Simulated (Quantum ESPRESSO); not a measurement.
## GaAs (F-43m): modes at Γ and the response to a field

Aim: the zone-centre modes of GaAs (F-43m).

Main program and level: Quantum ESPRESSO 7.5; DFT LDA, scalar-relativistic, plane waves, PseudoDojo norm-conserving pseudopotentials.

## (1) The starting structure

The structure is cubic, space group F-43m (No. 216). The conventional cell has a = 5.654 Å, b = 5.654 Å, c = 5.654 Å, α = 90.00°, β = 90.00°, γ = 90.00°. Ga has 4 As at 2.45 Å nearest. Nearest to As lie 4 Ga at 2.45 Å. Farther neighbours are not listed.

## (2) A probe with smearing

Before anything dear is run, a loose run with smearing shows whether this is a metal and how far the cell is from rest.

Input file probe.in:

```
&control
   calculation = 'scf'
   prefix = 'x'
   outdir = './tmp'
   pseudo_dir = './pseudo'
   tprnfor = .true.
   tstress = .true.
   verbosity = 'high'
/
&system
   ibrav = 0
   nat = 2
   ntyp = 2
   ecutwfc = 80.0
   occupations = 'smearing'
   smearing = 'gaussian'
   degauss = 0.01
/
&electrons
   conv_thr = 1.0d-07
   mixing_beta = 0.7
   electron_maxstep = 100
/
ATOMIC_SPECIES
 Ga     69.7230  Ga.upf
 As     74.9216  As.upf
CELL_PARAMETERS angstrom
     0.000000000    2.826850000    2.826850000
     2.826850000    0.000000000    2.826850000
     2.826850000    2.826850000    0.000000000
ATOMIC_POSITIONS crystal
 Ga     0.000000000   0.000000000   0.000000000
 As     0.250000000   0.250000000   0.250000000
K_POINTS automatic
 6 6 6 0 0 0
```

Run with:

```console
> OMP_NUM_THREADS=1 mpirun -n 4 pw.x -nk 4 -in probe.in > probe.out
```

The log of the run:

```text
[banners, grids, parts of the stress and lines that vanish by symmetry left out]
Program PWSCF v.7.5
     Message from routine setup:
     using ibrav=0 with symmetry is DISCOURAGED, use correct ibrav instead
[...]
kinetic-energy cutoff     =      80.0000  Ry
     charge density cutoff     =     320.0000  Ry
     scf convergence threshold =      1.0E-07
[...]
Exchange-correlation= SLA  PW   NOGX NOGC
                           (   1   4   0   0   0   0   0)
[...]
24 Sym. Ops. (no inversion) found
[...]
(     0          1          0      )
                  (     0          0          1      )
[...]
( -0.0000000  1.0000000  0.0000000 )
                  ( -0.0000000  0.0000000  1.0000000 )
[...]
(     1          0         -1      )
                  (     0          0         -1      )
[...]
(  0.0000000  1.0000000 -0.0000000 )
[...]
(     1         -1          0      )
                  (     0         -1          0      )
[...]
(  0.0000000 -0.0000000  1.0000000 )
                  (  0.0000000 -1.0000000  0.0000000 )
[...]
number of k points=    16  Gaussian smearing, width (Ry)=  0.0100
[...]
End of self-consistent calculation
[...]
the Fermi energy is     8.6595 ev
!    total energy              =    -364.72231475 Ry
[...]
convergence has been achieved in   6 iterations
[...]
atom    1 type  1   force =     0.00000000    0.00000000    0.00000000
     atom    2 type  2   force =     0.00000000    0.00000000    0.00000000
[...]
Total force =     0.000000     Total SCF correction =     0.000000
[...]
total   stress  (Ry/bohr**3)                   (kbar)     P=      -21.10
[...]
XML data file, charge density, pseudopotentials, collected wavefunctions

   JOB DONE.
```

The job ended after 3.7 s (4 MPI ranks of Intel Xeon Platinum 8375C at 2.90GHz (Ice Lake), shared host).

This step gave:

```yaml
volume_per_atom: 22.59 Å³
pressure: -2.110 GPa
gap_on_the_k_mesh: 0.2761 eV
```

A gap of 0.28 eV on this mesh is too small to trust, so smearing is kept; the start stands at -2.1 GPa.

## (3) Relaxation

The relaxation runs at a cutoff a fifth above that of the response, since stress converges more slowly with the basis than frequencies do. Forces and stress are brought to rest with tight thresholds.

Input file relax.in:

```
&control
   calculation = 'vc-relax'
   prefix = 'x'
   outdir = './tmp'
   pseudo_dir = './pseudo'
   tprnfor = .true.
   tstress = .true.
   forc_conv_thr = 2.0d-05
   etot_conv_thr = 1.0d-07
   nstep = 40
/
&system
   ibrav = 0
   nat = 2
   ntyp = 2
   ecutwfc = 96
   occupations = 'smearing'
   smearing = 'gaussian'
   degauss = 0.002
/
&electrons
   conv_thr = 1.0d-11
   mixing_beta = 0.7
   electron_maxstep = 100
/
&ions
/
&cell
   press_conv_thr = 0.2
/
ATOMIC_SPECIES
 Ga     69.7230  Ga.upf
 As     74.9216  As.upf
CELL_PARAMETERS angstrom
     0.000000000    2.826850000    2.826850000
     2.826850000    0.000000000    2.826850000
     2.826850000    2.826850000    0.000000000
ATOMIC_POSITIONS crystal
 Ga     0.000000000   0.000000000   0.000000000
 As     0.250000000   0.250000000   0.250000000
K_POINTS automatic
 10 10 10 0 0 0
```

Run with:

```console
> OMP_NUM_THREADS=1 mpirun -n 4 pw.x -nk 4 -in relax.in > relax.out
```

The log of the run:

```text
[banners, grids, parts of the stress and lines that vanish by symmetry left out]
[banner, memory and clock lines left out]
Program PWSCF v.7.5

[...]
kinetic-energy cutoff     =      96.0000  Ry
     charge density cutoff     =     384.0000  Ry
     scf convergence threshold =      1.0E-11
[...]
energy convergence thresh.=      1.0E-07
     force convergence thresh. =      2.0E-05
     press convergence thresh. =      2.0E-01
     Exchange-correlation= SLA  PW   NOGX NOGC
                           (   1   4   0   0   0   0   0)
[...]
24 Sym. Ops. (no inversion) found
[...]
number of k points=    47  Gaussian smearing, width (Ry)=  0.0020
[...]
End of self-consistent calculation
[...]
the Fermi energy is     8.6222 ev
!    total energy              =    -364.72441489 Ry
[...]
convergence has been achieved in   9 iterations
[...]
atom    1 type  1   force =    -0.00000000   -0.00000000    0.00000000
     atom    2 type  2   force =     0.00000000    0.00000000   -0.00000000
     Total force =     0.000000     Total SCF correction =     0.000000
[...]
total   stress  (Ry/bohr**3)                   (kbar)     P=      -19.61
[...]
number of bfgs steps    =   0
[...]
CELL_PARAMETERS (angstrom)
[...]
ATOMIC_POSITIONS (crystal)
Ga              -0.0000000000        0.0000000000       -0.0000000000
As               0.2500000000        0.2500000000        0.2500000000
[...]
New effective cutoffs (rho, wfc):  385.78   96.64
[...]
End of self-consistent calculation
[...]
the Fermi energy is     8.7793 ev
!    total energy              =    -364.72475129 Ry
[...]
convergence has been achieved in   6 iterations
[...]
atom    1 type  1   force =     0.00000000    0.00000000    0.00000000
     atom    2 type  2   force =     0.00000000    0.00000000    0.00000000
     Total force =     0.000000     Total SCF correction =     0.000000
[...]
total   stress  (Ry/bohr**3)                   (kbar)     P=      -12.92
[...]
number of bfgs steps    =   1
[...]
CELL_PARAMETERS (angstrom)
[...]
ATOMIC_POSITIONS (crystal)
Ga              -0.0000000000        0.0000000000       -0.0000000000
As               0.2500000000        0.2500000000        0.2500000000
[...]
New effective cutoffs (rho, wfc):  389.67   97.62
[...]
End of self-consistent calculation
[...]
the Fermi energy is     9.0869 ev
!    total energy              =    -364.72498579 Ry
[...]
convergence has been achieved in   8 iterations
[...]
atom    1 type  1   force =     0.00000000    0.00000000    0.00000000
     atom    2 type  2   force =     0.00000000    0.00000000    0.00000000
     Total force =     0.000000     Total SCF correction =     0.000000
[...]
total   stress  (Ry/bohr**3)                   (kbar)     P=       -2.21
[...]
number of bfgs steps    =   2
[...]
CELL_PARAMETERS (angstrom)
[...]
ATOMIC_POSITIONS (crystal)
[...]
New effective cutoffs (rho, wfc):  390.47   97.82
[...]
End of self-consistent calculation
[...]
the Fermi energy is     9.1501 ev
!    total energy              =    -364.72499244 Ry
[...]
convergence has been achieved in   7 iterations
[...]
atom    1 type  1   force =     0.00000000    0.00000000   -0.00000000
     atom    2 type  2   force =     0.00000000   -0.00000000    0.00000000
     Total force =     0.000000     Total SCF correction =     0.000000
[...]
total   stress  (Ry/bohr**3)                   (kbar)     P=        0.07
[...]
number of bfgs steps    =   3
[...]
CELL_PARAMETERS (angstrom)
[...]
ATOMIC_POSITIONS (crystal)
[...]
New effective cutoffs (rho, wfc):  390.45   97.81
[...]
End of self-consistent calculation
[...]
the Fermi energy is     9.1481 ev
!    total energy              =    -364.72499245 Ry
[...]
convergence has been achieved in   6 iterations
[...]
atom    1 type  1   force =     0.00000000   -0.00000000    0.00000000
     atom    2 type  2   force =     0.00000000    0.00000000    0.00000000
     Total force =     0.000000     Total SCF correction =     0.000000
[...]
total   stress  (Ry/bohr**3)                   (kbar)     P=       -0.00
[...]
bfgs converged in   5 scf cycles and   4 bfgs steps
[...]
End of BFGS Geometry Optimization
     Final enthalpy           =    -364.7249924493 Ry
     File ./tmp/x.bfgs deleted, as requested
[...]
CELL_PARAMETERS (angstrom)
[...]
ATOMIC_POSITIONS (crystal)
Ga              -0.0000000000       -0.0000000000        0.0000000000
As               0.2500000000        0.2500000000        0.2500000000
[...]
Final scf calculation at the relaxed structure.
[...]
kinetic-energy cutoff     =      96.0000  Ry
     charge density cutoff     =     384.0000  Ry
     scf convergence threshold =      1.0E-13
[...]
press convergence thresh. =      2.0E-01
     Exchange-correlation= SLA  PW   NOGX NOGC
                           (   1   4   0   0   0   0   0)
[...]
24 Sym. Ops. (no inversion) found
[...]
number of k points=    47  Gaussian smearing, width (Ry)=  0.0020
[...]
End of self-consistent calculation
[...]
the Fermi energy is     9.1481 ev
!    total energy              =    -364.72498639 Ry
[...]
convergence has been achieved in  11 iterations
[...]
atom    1 type  1   force =     0.00000000   -0.00000000    0.00000000
     atom    2 type  2   force =     0.00000000    0.00000000    0.00000000
     Total force =     0.000000     Total SCF correction =     0.000000
[...]
total   stress  (Ry/bohr**3)                   (kbar)     P=       -0.03
[...]
XML data file, charge density, pseudopotentials, collected wavefunctions
```

It took 75 s on 4 MPI ranks.

The steps of the relaxation:

| step | energy less that of the first step (eV) | largest force (eV/Å) | pressure (GPa) | volume (Å³) |
| --- | --- | --- | --- | --- |
| 1 | 0.0000 | 0.0000 | -1.96 | 45.18 |
| 2 | -0.0046 | 0.0000 | -1.29 | 44.73 |
| 3 | -0.0078 | 0.0000 | -0.22 | 44.06 |
| 4 | -0.0079 | 0.0000 | 0.01 | 43.92 |
| 5 | -0.0079 | 0.0000 | 0.00 | 43.93 |
| 6 | -0.0078 | 0.0000 | 0.00 | 43.93 |

| conventional cell, symmetrised | before | after | change |
| --- | --- | --- | --- |
| a (Å) | 5.654 | 5.601 | -0.9 % |
| b (Å) | 5.654 | 5.601 | -0.9 % |
| c (Å) | 5.654 | 5.601 | -0.9 % |
| volume (Å³/atom) | 22.59 | 21.96 | -2.8 % |

The relaxed structure:

```xyz
2
Lattice="0.0000 2.8005 2.8005 2.8005 0.0000 2.8005 2.8005 2.8005 0.0000" Properties=species:S:1:pos:R:3 pbc="T T T"
Ga    0.0000    0.0000    0.0000
As    1.4003    1.4003    1.4003
```

The last row of the table of steps is pw.x's closing run on a basis chosen anew for the final cell, so its energy can jump.

Read from the output:

| Quantity | Value |
| --- | --- |
| volume per atom | 21.96 Å³ |
| pressure | -0.003000 GPa |
| gap on the k-mesh | 0.4919 eV |

The volume changes by -2.8 % from the cell with which this run began.

## (4) Ground state

Perturbation theory inherits every error of the wavefunctions, so the threshold is set near the limit of the arithmetic. Smearing stays on, as the first look found no gap above 0.3 eV.

Input file scf.in:

```
&control
   calculation = 'scf'
   prefix = 'x'
   outdir = './tmp'
   pseudo_dir = './pseudo'
   tprnfor = .true.
   tstress = .true.
/
&system
   ibrav = 0
   nat = 2
   ntyp = 2
   ecutwfc = 80.0
   occupations = 'smearing'
   smearing = 'gaussian'
   degauss = 0.002
/
&electrons
   conv_thr = 1.0d-12
   mixing_beta = 0.7
   electron_maxstep = 100
/
ATOMIC_SPECIES
 Ga     69.7230  Ga.upf
 As     74.9216  As.upf
CELL_PARAMETERS angstrom
     0.000000000    2.800519974    2.800519974
     2.800519974    0.000000000    2.800519974
     2.800519974    2.800519974    0.000000000
ATOMIC_POSITIONS crystal
 Ga     0.000000000   0.000000000   0.000000000
 As     0.250000000   0.250000000   0.250000000
K_POINTS automatic
 10 10 10 0 0 0
```

Run with:

```console
> OMP_NUM_THREADS=1 mpirun -n 4 pw.x -nk 4 -in scf.in > scf.out
```

The log of the run:

```text
[banners, grids, parts of the stress and lines that vanish by symmetry left out]
[banner, memory and clock lines left out]
Program PWSCF v.7.5

[...]
kinetic-energy cutoff     =      80.0000  Ry
     charge density cutoff     =     320.0000  Ry
     scf convergence threshold =      1.0E-12
[...]
Exchange-correlation= SLA  PW   NOGX NOGC
                           (   1   4   0   0   0   0   0)
[...]
24 Sym. Ops. (no inversion) found
[...]
number of k points=    47  Gaussian smearing, width (Ry)=  0.0020
[...]
End of self-consistent calculation
[...]
the Fermi energy is     9.1481 ev
!    total energy              =    -364.72483541 Ry
[...]
convergence has been achieved in  10 iterations
[...]
atom    1 type  1   force =     0.00000000   -0.00000000    0.00000000
     atom    2 type  2   force =    -0.00000000    0.00000000    0.00000000
     Total force =     0.000000     Total SCF correction =     0.000000
[...]
total   stress  (Ry/bohr**3)                   (kbar)     P=       -1.46
[...]
XML data file, charge density, pseudopotentials, collected wavefunctions
```

It took 13 s on 4 MPI ranks.

This step gave:

- pressure: -0.146 GPa
- gap on the k-mesh: 0.4918 eV

The cell stands at -0.15 GPa, close enough for phonons.

## (5) Self-consistent run for the response

The smeared run left no partial occupations, so the cell has a gap; with fixed occupations the field response becomes possible.

Edit scf.in of step 4 so:

```diff
@@ -13,5 +13,4 @@
    ecutwfc = 80.0
-   occupations = 'smearing'
-   smearing = 'gaussian'
-   degauss = 0.002
+   occupations = 'fixed'
+   nbnd = 16
 /
```

The log of the run:

```text
[banners, grids, parts of the stress and lines that vanish by symmetry left out]
[banner, memory and clock lines left out]
Program PWSCF v.7.5

[...]
kinetic-energy cutoff     =      80.0000  Ry
     charge density cutoff     =     320.0000  Ry
     scf convergence threshold =      1.0E-12
[...]
Exchange-correlation= SLA  PW   NOGX NOGC
                           (   1   4   0   0   0   0   0)
[...]
24 Sym. Ops. (no inversion) found
[...]
number of k points=    47
[...]
End of self-consistent calculation
[...]
highest occupied, lowest unoccupied level (ev):     8.8869    9.3787
!    total energy              =    -364.72483541 Ry
[...]
convergence has been achieved in  10 iterations
[...]
atom    1 type  1   force =     0.00000000   -0.00000000   -0.00000000
     atom    2 type  2   force =    -0.00000000    0.00000000    0.00000000
     Total force =     0.000000     Total SCF correction =     0.000000
[...]
total   stress  (Ry/bohr**3)                   (kbar)     P=       -1.46
[...]
XML data file, charge density, pseudopotentials, collected wavefunctions
```

Run time: 11 s. Hardware: 4 MPI ranks.

[end of part 1 of 2]

[Host names and launcher messages were left out of these logs when they were recorded.]

[Logs are printed without paths, hosts, clocks, repeated set-up lines and the standing remarks that a program may print on its own settings, such as how far it seeks lower states.]

[Hosts, paths, dates, database ids (printed as entryN), source tags and the programs' standing remarks are cut or masked in the printed files.]
